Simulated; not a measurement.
**A failed many-body run on PPbS3 (P2_1/c)**

A first try at the G0W0 gap of PPbS3 (P2_1/c), what the program said, and an input that works.

Method: G0W0 on LDA, plane waves, PAW.

### Step 1. The structure

The structure is monoclinic, space group P2_1/c (No. 14). The conventional cell has a = 6.720 Å, b = 7.542 Å, c = 11.402 Å, α = 90.00°, β = 124.42°, γ = 90.00°. P has 3 S at 2.02 to 2.03 Å and 1 P at 2.23 Å nearest. Nearest to Pb lie 8 S at 3.01 to 3.22 Å. Nearest to S lie 1 P at 2.02 Å and 3 Pb at 3.13 to 3.22 Å. Nearest to S lie 1 P at 2.03 Å and 3 Pb at 3.05 to 3.19 Å. Nearest to S lie 1 P at 2.02 Å and 2 Pb at 3.01 to 3.04 Å. Farther neighbours and most contacts between anions are not listed.

The cell and positions are those that the Materials Project relaxed with its own functionals (PBE, PBE+U or r2SCAN), kept fixed. Spin-orbit coupling is left out unless a step names it. The default PAW set here is soft_2. Its files were made with PBE.

### Step 2. First try

File input.yaml:

```yaml
crystal:
  lattice:
    - [6.7201288317, 0.0, 0.0]
    - [0.0, 7.54168117, 0.0]
    - [-6.4445218151, 0.0, 9.405765524]
  atoms:
    - { symbol: P, position: [0.37214592, 0.39146235, 0.93454498] }
    - { symbol: P, position: [0.37214592, 0.10853765, 0.43454498] }
    - { symbol: P, position: [0.62785408, 0.60853765, 0.06545502] }
    - { symbol: P, position: [0.62785408, 0.89146235, 0.56545502] }
    - { symbol: Pb, position: [0.28345885, 0.87921129, 0.74889523] }
    - { symbol: Pb, position: [0.71654115, 0.37921129, 0.75110477] }
    - { symbol: Pb, position: [0.71654115, 0.12078871, 0.25110477] }
    - { symbol: Pb, position: [0.28345885, 0.62078871, 0.24889523] }
    - { symbol: S, position: [0.77680233, 0.80977658, 0.46243223] }
    - { symbol: S, position: [0.41051231, 0.79992893, 0.05934958] }
    - { symbol: S, position: [0.41051231, 0.70007107, 0.55934958] }
    - { symbol: S, position: [0.22319767, 0.30977658, 0.03756777] }
    - { symbol: S, position: [0.1348319, 0.49586517, 0.74069272] }
    - { symbol: S, position: [0.1348319, 0.00413483, 0.24069272] }
    - { symbol: S, position: [0.58948769, 0.20007107, 0.94065042] }
    - { symbol: S, position: [0.22319767, 0.19022342, 0.53756777] }
    - { symbol: S, position: [0.8651681, 0.50413483, 0.25930728] }
    - { symbol: S, position: [0.58948769, 0.29992893, 0.44065042] }
    - { symbol: S, position: [0.8651681, 0.99586517, 0.75930728] }
    - { symbol: S, position: [0.77680233, 0.69022342, 0.96243223] }
kpoints:
  mp_grid: { grid: [2, 2, 2], shift: [0.5, 0.5, 0.5] }
hamiltonian:
  xc: lda
scf:
  occupations: { method: fixed }
gw:
  n_empty_bands: 503
  ecut_chi: 60
  qp_bands: [v4, c4]
  qp_kpoints: band_edges
  screening: { model: contour_deformation }
```

The run is started by

```
$ dft run input.yaml --threads 24 --pin off --max-ram 82944MiB --backend cuda --events-out ev --progress --plain --runs-dir out --devices 1 --max-vram 78GiB
```

Numbers of over 12 decimals in the logs are rounded to 6 here.

The log of the run:

```text
Error: gw: with kpoints.mp_grid.shift ≠ [0,0,0] (counting kpoints.further_shifts) — the screening and self-energy sums and their Coulomb-singularity correction are built for an unshifted (Γ-centred) SCF mesh only — a shifted mesh is not wired; use shift: [0,0,0]
```

Run time: 0.02 s. Hardware: 24 threads of Arm Neoverse V2, shared host; peak memory 0.018 GiB.

Q: What is the fault?

The program refused the input before any cycle.

The program's message: “Error: gw: with kpoints.mp_grid.shift ≠ [0,0,0] (counting kpoints.further_shifts) — the screening and self-energy sums and their Coulomb-singularity correction are built for an unshifted (Γ-centred) S …”

The fault: shifted k mesh. The sums over q need a Γ-centred mesh.

### Step 3. A better input

Now the one-shot GW correction: screening in the RPA, then the self-energy of the levels asked for.

Edit input.yaml of step 2 so:

```diff
@@ -27,3 +27,3 @@
 kpoints:
-  mp_grid: { grid: [2, 2, 2], shift: [0.5, 0.5, 0.5] }
+  mp_grid: { grid: [2, 2, 2] }
 hamiltonian:
@@ -33,4 +33,4 @@
 gw:
-  n_empty_bands: 503
-  ecut_chi: 60
+  n_empty_bands: 429
+  ecut_chi: 54
   qp_bands: [v4, c4]
```

The log of the run:

```text
GPUs: using 1 of 1 available (devices: 1).
[...]
Crystal: 20 atoms, lattice volume = 476.694 Å³
Basis set: ecut = 420 eV, 9317 PW (Γ)
Bands: 94, of which v1, the nominal top of the filled ones, is band 74 counted from 1 (73 counted from 0)
Symmetry: 4 space group operations
[...]
k-points: 8
[...]
SCF iter   1: F=—  HF=-59756.075999 eV  |F-HF|=—  |Δ(HF+E_count)|=         —  Δρ=5.93e-3  dr2=2.03e-1  ethr=1.77e-3  ⟨swp⟩=5.9  Hψ=2982  notcnv=0  defer=138
[...]
SCF iter   7: F=-59756.006011 eV  HF=-59756.006011 eV  |F-HF|=1.85e-8  |Δ(HF+E_count)|=   7.67e-7  Δρ=3.26e-6  dr2=8.24e-8  ethr=6.76e-11  ⟨swp⟩=12.9  Hψ=4633  notcnv=0
SCF 1 converged in 7 iterations: F = -59756.006011 eV  dr2 = 8.24e-8
[...]
NSCF: frozen V_eff on 8 k-points
[...]
G₀W₀ screening: q 1/8
[... further progress lines ...]
[...]
SCF converged after 7 iterations
[...]
0    78      8.2430    -8.8243    -3.6741   -13.3831  0.7767     9.1406     9.1276  root
     1    71      4.9979   -17.7639     2.4705   -15.2230  0.7425     4.9274     4.9275  root
     1    72      4.9979   -17.7639     2.4705   -15.2230  0.7425     4.9274     4.9275  root
     1    73      5.1339   -17.7427     2.3810   -15.3188  0.7443     5.0911     5.0911  root
     1    74      5.1339   -17.7427     2.3810   -15.3188  0.7443     5.0911     5.0911  root
     1    75      8.0417    -8.6395    -3.5506   -13.0552  0.7788     8.9188     8.9067  root
     1    76      8.0417    -8.6395    -3.5506   -13.0552  0.7788     8.9188     8.9067  root
     1    77      8.2289    -8.9650    -3.6588   -13.5201  0.7757     9.1385     9.1251  root
[...]
7    75      8.0922    -8.9323    -3.4413   -13.1953  0.7778     8.9249     8.9138  root
     7    76      8.0922    -8.9323    -3.4413   -13.1953  0.7778     8.9249     8.9138  root
     7    77      8.4362    -8.3660    -3.6521   -12.8492  0.7764     9.2793     9.2672  root
     7    78      8.4362    -8.3660    -3.6521   -12.8492  0.7764     9.2793     9.2672  root
```

Wall time 6.7 s (1 × NVIDIA GB200 (shared by 2 runs) with 24 threads); peak memory 2.4 GiB; 20 s of CPU time.

The column dr2 measures how far the density is from self-consistency, as an energy; F and HF (Harris–Foulkes) agree once it is small.

This step gave:

| Item | Value |
| --- | --- |
| bands summed | 503 |
| RPA ε∞ on this mesh (eigenvalues) | 7.638, 7.951, 8.192 |
| plane waves in the screening matrix | 423 |
| q-points in the mesh | 8 |
| G0W0 gap on the mesh | 3.036 eV |
| k of the valence top | 0, -0.5, 0 |
| k of the conduction bottom | -0.5, 0, 0 |
| starting gap on the mesh | 2.249 eV |
| Z at the valence top | 0.7500 |
| Z at the conduction bottom | 0.7809 |
| least direct G0W0 gap on the computed points | 3.064 eV |

The gap on the mesh goes from 2.25 eV to 3.04 eV, a correction of +0.79 eV. Between the two edge states, bare exchange in place of the xc potential would open the gap by 6.22 eV, and correlation takes back 5.43 eV.

### Step 4. What came out

| Property | Result |
| --- | --- |
| first try | refused after 0.02 s |
| better run | G0W0 gap on the mesh 3.04 eV (2×2×2 mesh, 429 empty bands, screening to 54 eV) |

In words: The second run differs in: empty bands, screening cutoff (eV) and mesh shift. Bands and cutoff are finite, so the gap is not at the basis limit. The miss can reach some tenths of an eV and take either sign; the mesh is an error of its own. The 2×2×2 mesh is coarse for this cell (its supercell is 13 Å along the shortest edge). The RPA ε∞ on it, from the LDA start, is 7.64, 7.95 and 8.19; such meshes misread the long-range screening, most where the gap is narrow. Where an edge is built on 6p states of lead, bismuth or thallium, scalar-relativistic gaps usually stand too wide, by a few tenths to over one eV. The many-body steps are scalar-relativistic: spin-orbit coupling is not in them.

[Paths, hosts, dates, memory and timing lines, banners, echoed tables and standing remarks are left out of the program output.]

[Logs are printed without paths, hosts, clocks, repeated set-up lines and the standing remarks that a program may print on its own settings, such as how far it seeks lower states.]

[Runs of the session that timed out or met a known fault of the program may be left out.]

[Cells called generated may have been cut or substituted from an entry of the Crystallography Open Database or the Materials Project.]

[Hosts, paths, dates, database ids (printed as entryN), source tags and the programs' standing remarks are cut or masked in the printed files.]
